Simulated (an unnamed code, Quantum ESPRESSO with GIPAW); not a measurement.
# Working through the 27Al shielding tensor of KAlH4

A GIPAW calculation (PBEsol, plane-wave PAW, Quantum ESPRESSO with GIPAW in a patched development version; no macroscopic shape term) gives this shielding tensor, in ppm and Cartesian axes, for one Al site of KAlH4 (atom 5; AlH4; site symmetry m):

```
    450.23        0.00        4.95
      0.00      447.14        0.00
      0.23        0.00      447.44
```

The cell is the Pnma form of a database entry, atoms relaxed, static and at 0 K.

**Task.** Find the isotropic shielding, the principal values, span and skew, and the reduced anisotropy and asymmetry.

1. The isotropic value is a third of the trace: (450.23 + 447.14 + 447.44) / 3 = 448.3 ppm.

2. Line positions depend to first order on the symmetric part alone, (σ + σᵀ)/2. The antisymmetric part, at most 2.4 ppm here, drops out. Less the isotropic value, the symmetric part is

```
      1.96        0.00        2.59
      0.00       -1.13        0.00
      2.59        0.00       -0.83
```

3. For this traceless matrix D, let p = tr(D²)/6 = 3.204 and q = det(D)/2 = 4.709. With φ = arccos(q / p^(3/2)) / 3 = 11.60°, the eigenvalues are 2√p cos(φ + 120°·m): 3.5, -1.1 and -2.4. So σ11 = 445.9, σ22 = 447.1 and σ33 = 451.8 ppm.

4. Span Ω = σ33 − σ11 = 5.9 ppm. Skew κ = 3(σ_iso − σ22)/Ω = 0.58.

5. In the Haeberlen order, zz is the value farthest from σ_iso (451.8), yy the nearest (447.1). The reduced anisotropy is σ_zz − σ_iso = 3.5 ppm and η = (σ_yy − σ_xx)/(σ_zz − σ_iso) = 0.36.

6. From the shielding alone, a static powder pattern of a rigid site is 5.9 ppm wide, with its peak 4.6 ppm from the most shielded edge; the quadrupolar coupling of this nucleus reshapes it and can swamp it.

Wall times in the study that this comes from, which may hold more runs than are used here (PBEsol, KAlH4, 24 atoms, k-mesh 3×4×3, cutoff 55 Ry), all on 8 MPI ranks of Arm Neoverse V2, shared host:

| program | run | wall time |
| --- | --- | --- |
| Quantum ESPRESSO | SCF | 29 s |
| Quantum ESPRESSO's gipaw.x | NMR shieldings | 6 min |

Each time is that of one step. Some steps read the files of earlier runs, which need not all be listed here.

[Banner, clock, file and message-heading lines were taken out of the pw.x and gipaw.x logs.]

[Logs are printed without paths, hosts, clocks, repeated set-up lines and the standing remarks that a program may print on its own settings, such as how far it seeks lower states.]

[Hosts, paths, dates, database ids (printed as entryN), source tags and the programs' standing remarks are cut or masked in the printed files.]

[This study's Quantum ESPRESSO runs used a patched development version (8.0dev).]
